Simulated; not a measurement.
# Cost against accuracy in the optics of TlSe (model structure)

Aim: to see which settings the spectrum of TlSe (model structure) depends on, and what each costs. The cell was made here by substitution or stacking, whether or not such a phase is known.

Calculated with an electronic-structure code; DFT, PBE, plane-wave PAW, default files, scalar-relativistic, independent-particle optical response without local fields.

Most raw output is cut from this account.

## Step 1: The starting structure

The cell holds 4 atoms: 2 Tl and 2 Se. Its edges and angles: a = 4.089 Å, b = 4.089 Å, c = 34.524 Å, α = 90.0°, β = 90.0°, γ = 120.0°. All In replaced by Tl in a single layer of InSe. Vacuum lies along c. The height across the vacuum is the one that the program set for its solve, not the one typed.

## Step 2: Relaxation

Spectra hang on bond lengths, so the cell is first brought to its minimum.

This step: DFT, PBE, plane-wave PAW, default files, scalar-relativistic, relaxation.

File input.yaml:

```yaml
crystal:
  lattice:
    - [4.08903844, 0.0, 0.0]
    - [-2.04451922, 3.54121116, 0.0]
    - [0.0, 0.0, 21.30730456]
  atoms:
    - { symbol: Tl, position: [0.0, 0.0, 0.56624279] }
    - { symbol: Tl, position: [0.0, 0.0, 0.43375721] }
    - { symbol: Se, position: [0.33333333, 0.66666667, 0.62582535] }
    - { symbol: Se, position: [0.33333333, 0.66666667, 0.37417465] }
  periodic: [true, true, false]
kpoints:
  mp_grid: { grid: [8, 8, 1] }
scf:
  occupations: { method: fermi_dirac, width: 0.05 }
hamiltonian:
  xc: pbe
  pseudopotentials: { kind: paw }
output:
  forces: true
  stress: true
relax:
  f_tol: 0.02
  max_steps: 50
  cell: {}
```

Run with:

```
$ dft run input.yaml --threads 4 --pin off --max-ram 8192MiB --backend cpu --events-out ev --progress --plain --runs-dir out
```

Run time: 13 s. Hardware: 4 threads of AMD EPYC 9R14 (Zen 4), shared host; peak memory 0.92 GiB; 50 s of CPU time.

With the open boundary the program solves in a cell lengthened to 34.5 Å along the normal; volumes below are of that cell.

Step by step:

```tsv
step	energy less that of the first step (eV)	largest force component (eV/Å)	volume (Å³)
1	0.0000	0.6140	499.91
2	-0.0725	0.4431	514.93
3	-0.1233	0.0589	524.70
4	-0.1291	0.0329	532.98
5	-0.1299	0.0063	536.93
6*	-0.1315	0.0065	536.93
```

Relaxation steps marked * repeat the geometry before them on a plane-wave basis chosen anew for their cell, so energy and pressure can jump there.

Forces are held to the 12 operations that the run works with; a distortion that breaks them can't arise in this run.

```tsv
cell as run	before	after	change
a (Å)	4.089	4.238	+3.6 %
b (Å)	4.089	4.238	+3.6 %
```

The atoms that moved most (Å, along periodic axes as changes of fractional coordinates times the final cell, across vacuum about the mean position):

```tsv
atom	dx	dy	dz	length
Se3	0.000	0.000	0.060	0.060
Se4	0.000	0.000	-0.060	0.060
Tl2	0.000	0.000	-0.043	0.043
Tl1	0.000	0.000	0.043	0.043
```

The relaxation ends with a largest force component of 0.0065 eV/Å.

## Step 3: Spectrum

The spectrum is a sum over vertical transitions between filled and empty bands at the fixed density, so many empty bands are needed.

This step: DFT, PBE, plane-wave PAW, default files, scalar-relativistic, independent-particle optical response without local fields.

File input.yaml:

```yaml
crystal:
  lattice:
    - [4.2377166815, 0.0, 0.0]
    - [-2.1188583408, 3.6699703002, 0.0]
    - [0.0, 0.0, 20.48]
  atoms:
    - { symbol: Tl, position: [0.0, 0.0, 0.5709971777] }
    - { symbol: Tl, position: [0.0, 0.0, 0.4290028223] }
    - { symbol: Se, position: [0.3333333333, 0.6666666667, 0.6338367221] }
    - { symbol: Se, position: [0.3333333333, 0.6666666667, 0.3661632779] }
kpoints:
  mp_grid: { grid: [7, 7, 1] }
scf:
  occupations: { method: fixed }
hamiltonian:
  xc: pbe
  pseudopotentials: { kind: paw }
output:
  optics:
    e_range: [0, 15]
    de: 0.05
    sigma: 0.1
    nscf_kmesh: { grid: [15, 15, 1] }
    bands: { spectra_wanted_up_to: 15 }
```

The job ended after 52 s (4 threads; peak memory 1.7 GiB; 3.3 min of CPU time).

Numbers from this step:

| Property | Result |
| --- | --- |
| static polarisability along x | 7.143 Å |
| onset (0.5 % absorbance, or the direct gap if higher) | 0.9109 eV |
| strongest absorbance peak | 3.869 eV |
| peak absorbance | 23.86 % |
| least direct gap on the mesh | 0.5870 eV |
| bands summed | 96 |
| spectra valid up to | 21.06 eV |
| program's estimate of the k-sum error in Im epsilon | 0.11 % |
| electrons in the f-sum | 27.41 |

The absorbance of the free sheet, E ∥ x or y has structure finer than the step of the table below, so its rows give means over 0.5 eV, whole bins alone (the curve runs from 0 to 15 eV). Peaks (eV: height): 2.45: 17.8, 2.85: 17.4, 3.85: 23.7, 5.05: 16.3, 5.70: 19.9, 9.10: 9.92, 13.85: 5.30.

Table of absorbance of the free sheet, E ∥ x or y by photon energy; means over each step:

```tsv
photon energy (eV)	absorbance of the free sheet, E ∥ x or y (%)
0.5	8.0e-5
1.0	1.56
1.5	2.76
2.0	3.62
2.5	14.0
3.0	12.5
3.5	7.59
4.0	17.4
4.5	9.86
5.0	15.2
5.5	14.6
6.0	16.9
6.5	13.4
7.0	9.39
7.5	5.97
8.0	5.40
8.5	5.37
9.0	8.43
9.5	8.06
10.0	6.35
10.5	6.08
11.0	5.49
11.5	5.01
12.0	4.61
12.5	2.78
13.0	2.67
13.5	4.02
14.0	4.00
14.5	3.46
```

## Step 4: Functional LDA

The cell stays as it is, so only the potential changes with the functional.

This step: DFT, LDA, plane-wave PAW, default files, scalar-relativistic, independent-particle optical response without local fields.

Edit input.yaml of step 3 so:

```diff
@@ -15,3 +15,3 @@
 hamiltonian:
-  xc: pbe
+  xc: lda
   pseudopotentials: { kind: paw }
```

The job ended after 51 s (4 threads; peak memory 1.7 GiB; 3.2 min of CPU time).

Read-outs, printed or worked out from the files:

```
static polarisability along x                         : 7.722 Å
onset (0.5 % absorbance, or the direct gap if higher) : 0.8141 eV
strongest absorbance peak                             : 3.744 eV
peak absorbance                                       : 23.53 %
least direct gap on the mesh                          : 0.5143 eV
bands summed                                          : 95
spectra valid up to                                   : 20.84 eV
electrons in the f-sum                                : 27.38
```

The absorbance of the free sheet has structure finer than the step of the table below, so its rows give means over 0.5 eV, whole bins alone (the curve runs from 0 to 15 eV). Peaks (eV: height): base run 2.45: 17.8, 2.85: 17.4, 3.85: 23.7, 5.05: 16.3, 5.70: 19.9, 9.10: 9.92, 13.85: 5.30; functional LDA 2.35: 18.2, 2.75: 18.0, 3.75: 23.5, 5.00: 16.1, 5.55: 19.9, 9.25: 9.53.

The runs together. Absorbance of the free sheet against photon energy; means over each step:

```tsv
photon energy (eV)	base run (%)	functional LDA (%)
0.5	8.0e-5	0.00534
1.0	1.56	2.07
1.5	2.76	2.73
2.0	3.62	4.54
2.5	14.0	15.6
3.0	12.5	11.2
3.5	7.59	11.3
4.0	17.4	14.6
4.5	9.86	10.6
5.0	15.2	15.0
5.5	14.6	16.3
6.0	16.9	16.5
6.5	13.4	11.7
7.0	9.39	8.45
7.5	5.97	5.85
8.0	5.40	5.05
8.5	5.37	5.49
9.0	8.43	8.53
9.5	8.06	8.00
10.0	6.35	5.89
10.5	6.08	5.67
11.0	5.49	5.50
11.5	5.01	4.99
12.0	4.61	4.49
12.5	2.78	2.38
13.0	2.67	2.93
13.5	4.02	4.13
14.0	4.00	3.55
14.5	3.46	4.05
```

The static polarisability goes from 7.14 to 7.72 Å, the least direct gap goes from 0.587 to 0.514 eV, the onset goes from 0.911 to 0.814 eV and the strongest peak goes from 3.87 to 3.74 eV, at about the same cost.

## Step 5: Summary of results

```yaml
static_polarisability_along_x: 7.14 Å
onset_0p5_absorbance_or_the_direct_gap_if_higher: 0.911 eV
strongest_absorbance_peak: 3.87 eV
peak_absorbance: 23.9 %
```

What this shows: The static polarisability moves in “functional LDA” (+8 %). In the base run the highest peak of the absorbance is 23.9 % of normally incident light, at 3.87 eV (E ∥ x, up to 15 eV). Excitons and phonon-assisted transitions are missing, and so are local fields; PBE gaps are as a rule too small, which pulls the onset down and the polarisability up, while the missing spin-orbit coupling works the other way with such heavy atoms. In the base run ε includes the program's bounded estimate of what the bands above those summed add. Spin-orbit coupling is left out although heavy atoms are present. In the base run the cell is 20.5 Å high, and the in-plane polarisability is (ε − 1) times that height over 4π; a run in another cell uses its own height.

[Logs are printed without paths, hosts, clocks, repeated set-up lines and the standing remarks that a program may print on its own settings, such as how far it seeks lower states.]

[Hosts, paths, dates, database ids (printed as entryN), source tags and the programs' standing remarks are cut or masked in the printed files.]
